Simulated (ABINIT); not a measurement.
# A GW chain in ABINIT: LaWN3 (R3m)

Aim: the G0W0 gap of LaWN3 (R3m) on PBEsol, step by step.

Program: ABINIT 10.8.3. Level of theory: PBEsol and many-body steps on it, plane waves. Results are calculated unless marked as measured.

**1. Set-up**

Symmetry: R3m, No. 160, trigonal system. The conventional cell has a = 5.703 Å, b = 5.703 Å, c = 7.063 Å, α = 90.00°, β = 90.00°, γ = 120.00°. La has 12 N at 2.59 to 3.17 Å nearest. Nearest to W lie 6 N at 1.89 to 2.19 Å. N has 2 W at 1.89 to 2.19 Å and 4 La at 2.59 to 3.17 Å nearest. Farther neighbours and most contacts between anions are not listed.

The cell and positions are those that the Materials Project relaxed with its own functionals (PBE, PBE+U or r2SCAN), kept fixed. Spin-orbit coupling is left out unless a step names it.

**2. Ground state**

This step: ABINIT 10.8.3; DFT, PBEsol, plane waves, norm-conserving pseudopotentials.

The ground-state density comes first.

The input, run.abi:

```
acell 3*1.0 Angstrom
rprim 
  2.851274172693 1.646183911121 2.354208060912
  -2.851274172693 1.646183911121 2.354208060912
  -0.000000000000 -3.292367822292 2.354208060877
ntypat 3
znucl 57 74 7
natom 5
typat 1 2 3 3 3
xred 
  0.045418000000 0.045418000000 0.045418000000
  0.550814000000 0.550814000000 0.550814000000
  0.086918000000 0.595930000000 0.595930000000
  0.595930000000 0.595930000000 0.086918000000
  0.595930000000 0.086918000000 0.595930000000
pp_dirpath "pseudos"
pseudos "La.upf, W.upf, N.upf"
ecut 50
ngkpt 6 6 6
nshiftk 1
shiftk 0 0 0
kptopt 1
chksymbreak 0
nband 26
occopt 1
tolvrs 1e-10
nstep 60
prtwf 0
optforces 0
optstress 0
indata_prefix "in"
outdata_prefix "out"
tmpdata_prefix "tmp"
```

Run with:

```sh
$ OMP_NUM_THREADS=1 mpirun -n 8 abinit run.abi > log
```

Numbers of over 12 decimals in the logs are rounded to 6 here.

What it wrote:

```text
.Version 10.8.3 of ABINIT. v10.8.2 released Aug 2026.

 Symmetries : space group R3 m (#160); Bravais hR (rhombohedral)
================================================================================
 Values of the parameters that define the memory need of the present run
     intxc =       0    ionmov =       0      iscf =       7    lmnmax =       8
     lnmax =       8     mgfft =      50  mpssoang =       4    mqgrid =    3001
     natom =       5  nloc_mem =       1    nspden =       1   nspinor =       1
    nsppol =       1      nsym =       6    n1xccc =    2501    ntypat =       3
    occopt =       1   xclevel =       2
-    mband =          26        mffmem =           1         mkmem =           4
       mpw =        7574          nfft =      125000          nkpt =          32
================================================================================
  Rough estimation (10% accuracy) of disk space for files :
================================================================================

--------------------------------------------------------------------------------
------------- Echo of variables that govern the present computation ------------
--------------------------------------------------------------------------------
 -outvars: echo values of preprocessed input variables --------
            acell      1.8897261259E+00  1.8897261259E+00  1.8897261259E+00 Bohr

      chksymbreak           0
             ecut      5.00000000E+01 Hartree
-          fftalg         312

              ixc     -116133
              kpt      0.00000000E+00  0.00000000E+00  0.00000000E+00
                       1.66666667E-01  0.00000000E+00  0.00000000E+00
                       3.33333333E-01  0.00000000E+00  0.00000000E+00
                       5.00000000E-01  0.00000000E+00  0.00000000E+00
                       1.66666667E-01  1.66666667E-01  0.00000000E+00
                       3.33333333E-01  1.66666667E-01  0.00000000E+00
                       5.00000000E-01  1.66666667E-01  0.00000000E+00
                      -3.33333333E-01  1.66666667E-01  0.00000000E+00
                      -1.66666667E-01  1.66666667E-01  0.00000000E+00
   [... 21 further rows ...]
                      -3.33333333E-01  5.00000000E-01  3.33333333E-01
                       5.00000000E-01  5.00000000E-01  5.00000000E-01
         kptrlatt        6    0    0      0    6    0      0    0    6
          kptrlen      4.58916141E+01
P           mkmem           4
            natom           5
            nband          26
            ngfft          50      50      50
             nkpt          32
            nstep          60
             nsym           6
           ntypat           3
              occ      2.000000  2.000000  2.000000  2.000000  2.000000  2.000000
                       2.000000  2.000000  2.000000  2.000000  2.000000  2.000000
                       2.000000  2.000000  2.000000  2.000000  2.000000  2.000000
                       2.000000  2.000000  0.000000  0.000000  0.000000  0.000000
                       0.000000  0.000000
        optforces           0
        optstress           0
            prtwf           0
            rprim      2.8512741727E+00  1.6461839111E+00  2.3542080609E+00
[...]
spgroup         160

           tolvrs      1.00000000E-10

             xred      4.5418000000E-02  4.5418000000E-02  4.5418000000E-02
[...]
znucl       57.00000   74.00000    7.00000

================================================================================

 chkinp: Checking input parameters for consistency.

================================================================================
== DATASET  1 ==================================================================
-   mpi_nproc: 8, omp_nthreads: 1 (-1 if OMP is not activated)

--- !DatasetInfo
iteration_state: {dtset: 1, }
dimensions: {natom: 5, nkpt: 32, mband: 26, nsppol: 1, nspinor: 1, nspden: 1, mpw: 7574, }
cutoff_energies: {ecut:  50.0, pawecutdg:  -1.0, }
electrons: {nelect:   4.00000000E+01, charge:   0.00000000E+00, occopt:   1.00000000E+00, tsmear:   1.00000000E-02, }

 Real(R)+Recip(G) space primitive vectors, cartesian coordinates (Bohr,Bohr^-1):
 R(1)=  5.3881273  3.1108367  4.4488085  G(1)=  0.0927966  0.0535762  0.0749264
 R(2)= -5.3881273  3.1108367  4.4488085  G(2)= -0.0927966  0.0535762  0.0749264
 R(3)=  0.0000000 -6.2216735  4.4488085  G(3)=  0.0000000 -0.1071523  0.0749264
 Unit cell volume ucvol=  4.4741447E+02 bohr^3
 Angles (23,13,12)=  8.95717193E+01  8.95717193E+01  8.95717193E+01 degrees

 getcut: wavevector=  0.0000  0.0000  0.0000  ngfft=  50  50  50
         ecut(hartree)=     50.000   => boxcut(ratio)=   2.05382

--- Pseudopotential description ------------------------------------------------
- La Generated using ONCVPSP code by D. R. Hamann
- 57.00000  11.00000  180301                  znucl, zion, pspdat
12 -116133 3 -1 1812                          pspcod,pspxc,lmax,lloc,mmax
     nproj     2     2     2     2
  pspatm : epsatm=   29.08531999
         --- l  ekb(1:nproj) -->
[...]
pspatm: atomic psp has been read  and splines computed

- W Generated using ONCVPSP code by D. R. Hamann
- 74.00000  14.00000  180301                  znucl, zion, pspdat
12 -116133 3 -1 1396                          pspcod,pspxc,lmax,lloc,mmax
     nproj     2     2     2     2
  pspatm : epsatm=   11.51367016
         --- l  ekb(1:nproj) -->
[...]
pspatm: atomic psp has been read  and splines computed

- N Generated using ONCVPSP code by D. R. Hamann
-  7.00000   5.00000  180301                  znucl, zion, pspdat
12 -116133 1 -1 1058                          pspcod,pspxc,lmax,lloc,mmax
     nproj     2     2     0     0
  pspatm : epsatm=    5.26508482
         --- l  ekb(1:nproj) -->
[...]
pspatm: atomic psp has been read  and splines computed

   2.25576978E+03                                ecore*ucvol(ha*bohr**3)
--------------------------------------------------------------------------------

_setup2: Arith. and geom. avg. npw (full set) are    7554.477    7554.470

================================================================================

--- !BeginCycle
iteration_state: {dtset: 1, }
solver: {iscf: 7, nstep: 60, nline: 4, wfoptalg: 0, }
tolerances: {tolvrs: 1.00E-10, }

     iter   Etot(hartree)      deltaE(h)  residm     vres2
 ETOT  1  -141.49037572004    -1.415E+02 2.435E-01 2.817E+03
 ETOT  2  -140.03641571627     1.454E+00 3.189E-01 1.035E+04
 ETOT  3  -142.13693834756    -2.101E+00 5.081E-02 1.330E+02
 ETOT  4  -142.15158155534    -1.464E-02 1.096E-01 4.638E+01
 ETOT  5  -142.15713115347    -5.550E-03 3.739E-02 3.490E+00
 ETOT  6  -142.15809492664    -9.638E-04 3.364E-02 8.598E-02
 ETOT  7  -142.15818027198    -8.535E-05 1.625E-02 1.619E-01
 ETOT  8  -142.15825934757    -7.908E-05 4.253E-02 3.501E-02
 ETOT  9  -142.15828669230    -2.734E-05 1.224E-02 1.457E-03
 ETOT 10  -142.15829013737    -3.445E-06 1.941E-02 2.961E-02
[...]
ETOT 26  -142.15830080640    -4.269E-11 1.413E-03 6.718E-09
 ETOT 27  -142.15830080642    -2.439E-11 6.004E-04 5.193E-09
 ETOT 28  -142.15830080644    -1.103E-11 1.076E-03 1.770E-10
 ETOT 29  -142.15830080644    -4.974E-12 5.432E-04 6.933E-10
 ETOT 30  -142.15830080645    -6.366E-12 1.071E-03 6.315E-11

 At SCF step   30       vres2   =  6.31E-11 < tolvrs=  1.00E-10 =>converged.

--- !ResultsGS
iteration_state: {dtset: 1, }
comment   : Summary of ground state results
lattice_vectors:
- [  5.3881273,   3.1108367,   4.4488085, ]
- [ -5.3881273,   3.1108367,   4.4488085, ]
- [ -0.0000000,  -6.2216735,   4.4488085, ]
lattice_lengths: [   7.64860,    7.64860,    7.64860, ]
lattice_angles: [ 89.572,  89.572,  89.572, ] # degrees, (23, 13, 12)
lattice_volume:   4.4741447E+02
convergence: {deltae: -6.366E-12, res2:  6.315E-11, residm:  1.071E-03, diffor:  0.000E+00, }
etotal    :  -1.42158301E+02
entropy   :   0.00000000E+00
fermie    :   3.90939638E-01
cartesian_stress_tensor: null
pressure_GPa: null
xred      :
- [  4.5418E-02,   4.5418E-02,   4.5418E-02, La]
- [  5.5081E-01,   5.5081E-01,   5.5081E-01,  W]
- [  8.6918E-02,   5.9593E-01,   5.9593E-01,  N]
- [  5.9593E-01,   5.9593E-01,   8.6918E-02,  N]
- [  5.9593E-01,   8.6918E-02,   5.9593E-01,  N]
cartesian_forces: null
force_length_stats: {min: null, max: null, mean: null, }

 Integrated electronic density in atomic spheres:
 ------------------------------------------------
 Atom  Sphere_radius  Integrated_density
[...]
================================================================================

 ----iterations are completed or convergence reached----

 Mean square residual over all n,k,spin=   23.177E-06; max=  10.706E-04
 reduced coordinates (array xred) for    5 atoms
       0.045418000000      0.045418000000      0.045418000000
       0.550814000000      0.550814000000      0.550814000000
       0.086918000000      0.595930000000      0.595930000000
       0.595930000000      0.595930000000      0.086918000000
       0.595930000000      0.086918000000      0.595930000000
 rms dE/dt=  0.0000E+00; max dE/dt=  0.0000E+00; dE/dt below (all hartree)
    1       0.000000000000      0.000000000000      0.000000000000
    2       0.000000000000      0.000000000000      0.000000000000
    3       0.000000000000      0.000000000000      0.000000000000
    4       0.000000000000      0.000000000000      0.000000000000
    5       0.000000000000      0.000000000000      0.000000000000

 cartesian coordinates (angstrom) at end:
    1      0.000000    -2.27e-12     0.320770
    2     -0.000000    -2.754e-11     3.890192
    3     -1.451333    -0.837927     3.010509
    4      0.000000     1.675855     3.010509
    5      1.451333    -0.837927     3.010509
 length scales=  1.889726125908  1.889726125908  1.889726125908 bohr
              =  1.000000000000  1.000000000000  1.000000000000 angstroms
 prteigrs : about to open file out_EIG
 Fermi (or HOMO) energy (hartree) =   0.39094   Average Vxc (hartree)=  -0.45006
 Eigenvalues (hartree) for nkpt=  32  k points:
 kpt#   1, nband= 26, wtk=  0.00463, kpt=  0.0000  0.0000  0.0000 (reduced coord)
  -2.35883   -1.04588   -1.04588   -1.04480   -0.77976   -0.19262   -0.18095   -0.18095
  -0.15365   -0.10939   -0.10939    0.26131    0.26804    0.26804    0.28771    0.28771
   0.31496    0.33156    0.34194    0.34194    0.42396    0.42396    0.45326    0.46858
   0.46858    0.51465
 prteigrs : prtvol=0 or 1, do not print more k-points.

--- !EnergyTerms
iteration_state     : {dtset: 1, }
comment             : Components of total free energy in Hartree
kinetic             :  4.97055442999477E+01
hartree             :  2.22119231987982E+01
xc                  : -3.38270120684711E+01
Ewald energy        : -1.09361474905363E+02
psp_core            :  5.04178993970557E+00
local_psp           : -8.93473465190370E+01
non_local_psp       :  1.34182752479720E+01
total_energy        : -1.42158300806447E+02
total_energy_eV     : -3.86832443131659E+03
band_energy         : -9.49783906380087E+00

== END DATASET(S) ==============================================================
================================================================================

 -outvars: echo values of variables after computation  --------
           etotal     -1.4215830081E+02
            nband          26
             nkpt          32
          spgroup         160
 [... the other variables as echoed above ...]

 Calculation completed.
```

It took 2.6 min on 8 MPI ranks of Intel Xeon Platinum 8375C at 2.90GHz (Ice Lake), shared host; peak memory 0.83 GiB.

Numbers from this step:

- total energy: -3868.3244 eV
- gap: 0.6822 eV
- k of the valence top: 0.5, 0.5, 0.5
- k of the conduction bottom: 0.1667, 0, 0
- least direct gap: 1.777 eV

The gap is indirect, with the least direct gap 1.09 eV higher.

**3. Empty states on the mesh, 2×2×2 mesh, 69 bands**

The sums over transitions need many empty states on a uniform mesh; this step solves for them.

run.abi: that of step 2 with these lines changed.

```diff
@@ -18,3 +18,3 @@
 ecut 50
-ngkpt 6 6 6
+ngkpt 2 2 2
 nshiftk 1
@@ -23,9 +23,10 @@
 chksymbreak 0
-nband 26
-occopt 1
-tolvrs 1e-10
+iscf -2
+irdden 1
+istwfk *1
+nband 69
+nbdbuf 6
+tolwfr 1e-09
 nstep 60
-prtwf 0
-optforces 0
-optstress 0
+prtvol 0
 indata_prefix "in"
```

Run with:

```sh
$ OMP_NUM_THREADS=2 mpirun -n 4 abinit run.abi > log
```

What it wrote:

```text
.Version 10.8.3 of ABINIT. v10.8.2 released Aug 2026.

 Symmetries : space group R3 m (#160); Bravais hR (rhombohedral)
[... echo of the input left out ...]
== DATASET  1 ==================================================================
-   mpi_nproc: 4, omp_nthreads: 2 (-1 if OMP is not activated)

--- !DatasetInfo
iteration_state: {dtset: 1, }
dimensions: {natom: 5, nkpt: 4, mband: 69, nsppol: 1, nspinor: 1, nspden: 1, mpw: 7604, }
cutoff_energies: {ecut:  50.0, pawecutdg:  -1.0, }
electrons: {nelect:   4.00000000E+01, charge:   0.00000000E+00, occopt:   1.00000000E+00, tsmear:   1.00000000E-02, }

 Real(R)+Recip(G) space primitive vectors, cartesian coordinates (Bohr,Bohr^-1):
 R(1)=  5.3881273  3.1108367  4.4488085  G(1)=  0.0927966  0.0535762  0.0749264
 R(2)= -5.3881273  3.1108367  4.4488085  G(2)= -0.0927966  0.0535762  0.0749264
 R(3)=  0.0000000 -6.2216735  4.4488085  G(3)=  0.0000000 -0.1071523  0.0749264
 Unit cell volume ucvol=  4.4741447E+02 bohr^3
 Angles (23,13,12)=  8.95717193E+01  8.95717193E+01  8.95717193E+01 degrees

 getcut: wavevector=  0.0000  0.0000  0.0000  ngfft=  50  50  50
         ecut(hartree)=     50.000   => boxcut(ratio)=   2.05382

--- Pseudopotential description ------------------------------------------------
- La Generated using ONCVPSP code by D. R. Hamann
- 57.00000  11.00000  180301                  znucl, zion, pspdat
12 -116133 3 -1 1812                          pspcod,pspxc,lmax,lloc,mmax
     nproj     2     2     2     2
  pspatm : epsatm=   29.08531999
         --- l  ekb(1:nproj) -->
             0    6.695600    0.639047
             1    6.383649    1.151322
             2    3.612966    0.847811
[...]
pspatm: atomic psp has been read  and splines computed

- W Generated using ONCVPSP code by D. R. Hamann
- 74.00000  14.00000  180301                  znucl, zion, pspdat
12 -116133 3 -1 1396                          pspcod,pspxc,lmax,lloc,mmax
     nproj     2     2     2     2
  pspatm : epsatm=   11.51367016
         --- l  ekb(1:nproj) -->
[...]
pspatm: atomic psp has been read  and splines computed

- N Generated using ONCVPSP code by D. R. Hamann
-  7.00000   5.00000  180301                  znucl, zion, pspdat
12 -116133 1 -1 1058                          pspcod,pspxc,lmax,lloc,mmax
     nproj     2     2     0     0
  pspatm : epsatm=    5.26508482
         --- l  ekb(1:nproj) -->
[...]
pspatm: atomic psp has been read  and splines computed

--------------------------------------------------------------------------------

================================================================================
 prteigrs : about to open file out_EIG
 Non-SCF case, kpt    1 (  0.00000  0.00000  0.00000), residuals and eigenvalues=
  8.80E-10  8.07E-10  8.98E-10  3.15E-10  5.20E-10  3.63E-10  2.48E-10  6.51E-10
  4.33E-10  1.97E-10  5.50E-10  3.19E-10  4.22E-10  9.62E-10  4.02E-10  7.46E-10
  1.38E-10  1.13E-10  1.40E-10  2.42E-10  2.17E-10  2.27E-10  8.64E-10  1.84E-10
[...]
2.15E-10  2.66E-09  9.54E-09  8.91E-07  2.48E-04
 -2.3588E+00 -1.0459E+00 -1.0459E+00 -1.0448E+00 -7.7976E-01 -1.9262E-01
 -1.8095E-01 -1.8095E-01 -1.5365E-01 -1.0939E-01 -1.0939E-01  2.6131E-01
  2.6804E-01  2.6804E-01  2.8771E-01  2.8771E-01  3.1496E-01  3.3156E-01
[...]
1.3573E+00  1.3847E+00  1.3847E+00  1.4233E+00  1.4252E+00  1.4252E+00
  1.4357E+00  1.4662E+00  1.4662E+00  1.5090E+00  1.5245E+00  1.5245E+00
[...]
prteigrs : prtvol=0 or 1, do not print more k-points.

--- !ResultsGS
iteration_state: {dtset: 1, }
comment   : Summary of ground state results
lattice_vectors:
- [  5.3881273,   3.1108367,   4.4488085, ]
- [ -5.3881273,   3.1108367,   4.4488085, ]
- [ -0.0000000,  -6.2216735,   4.4488085, ]
lattice_lengths: [   7.64860,    7.64860,    7.64860, ]
lattice_angles: [ 89.572,  89.572,  89.572, ] # degrees, (23, 13, 12)
lattice_volume:   4.4741447E+02
convergence: {deltae:  0.000E+00, res2:  0.000E+00, residm:  9.938E-10, diffor:  0.000E+00, }
etotal    :  -1.42158301E+02
entropy   :   0.00000000E+00
fermie    :   3.90939638E-01
cartesian_stress_tensor: null
pressure_GPa: null
xred      :
- [  4.5418E-02,   4.5418E-02,   4.5418E-02, La]
- [  5.5081E-01,   5.5081E-01,   5.5081E-01,  W]
- [  8.6918E-02,   5.9593E-01,   5.9593E-01,  N]
- [  5.9593E-01,   5.9593E-01,   8.6918E-02,  N]
- [  5.9593E-01,   8.6918E-02,   5.9593E-01,  N]
cartesian_forces: null
force_length_stats: {min: null, max: null, mean: null, }

 Integrated electronic density in atomic spheres:
 ------------------------------------------------
 Atom  Sphere_radius  Integrated_density
[...]
================================================================================

 ----iterations are completed or convergence reached----

 Mean square residual over all n,k,spin=   53.937E-11; max=  99.377E-11
 reduced coordinates (array xred) for    5 atoms
[...]
0.595930000000      0.595930000000      0.086918000000
       0.595930000000      0.086918000000      0.595930000000

 cartesian coordinates (angstrom) at end:
    1      0.000000    -2.27e-12     0.320770
    2     -0.000000    -2.754e-11     3.890192
    3     -1.451333    -0.837927     3.010509
    4      0.000000     1.675855     3.010509
    5      1.451333    -0.837927     3.010509
 length scales=  1.889726125908  1.889726125908  1.889726125908 bohr
              =  1.000000000000  1.000000000000  1.000000000000 angstroms
 prteigrs : about to open file out_EIG
 Eigenvalues (hartree) for nkpt=   4  k points:
 kpt#   1, nband= 69, wtk=  0.12500, kpt=  0.0000  0.0000  0.0000 (reduced coord)
[...]
1.16242    1.20820    1.20820    1.27062    1.27062    1.27337    1.35732    1.38470
   1.38470    1.42332    1.42517    1.42517    1.43569    1.46621    1.46621    1.50904
   1.52448    1.52448    1.56724    1.56724    1.60726
 prteigrs : prtvol=0 or 1, do not print more k-points.

== END DATASET(S) ==============================================================
================================================================================

 -outvars: echo values of variables after computation  --------
            nband          69
             nkpt           4
          spgroup         160
 [... the other variables as echoed above ...]

 Calculation completed.
```

It took 42 s on 4 MPI ranks; peak memory 0.36 GiB; 3 min of CPU time.

Numbers from this step:

- gap: 0.8985 eV
- k of the valence top: 0.5, 0.5, 0.5
- k of the conduction bottom: 0, 0, 0
- least direct gap: 2.232 eV
- k points computed: 4
- lowest point of the top converged band, above the valence top: 28.47 eV

On this mesh the gap is 0.899 eV. The earlier step found 0.682 eV, so this mesh misses an edge.

(Continued in part 2 of 2.)

[Paths, hosts, dates, memory and timing lines, banners, echoed tables and standing remarks are left out of the program output.]

[Logs are printed without paths, hosts, clocks, repeated set-up lines and the standing remarks that a program may print on its own settings, such as how far it seeks lower states.]

[Runs of the session that timed out or met a known fault of the program may be left out.]

[Hosts, paths, dates, database ids (printed as entryN), source tags and the programs' standing remarks are cut or masked in the printed files.]

[G0W0 gaps are taken among the corrected bands and points alone; a level outside them can change the order at an edge.]

[Where the unnamed code stands beside ABINIT at settings called matched, ABINIT's density can come from a denser mesh and the files from another edition; pairs whose starting gaps differed by over 0.03 eV were left out, so agreement reads better than it is.]
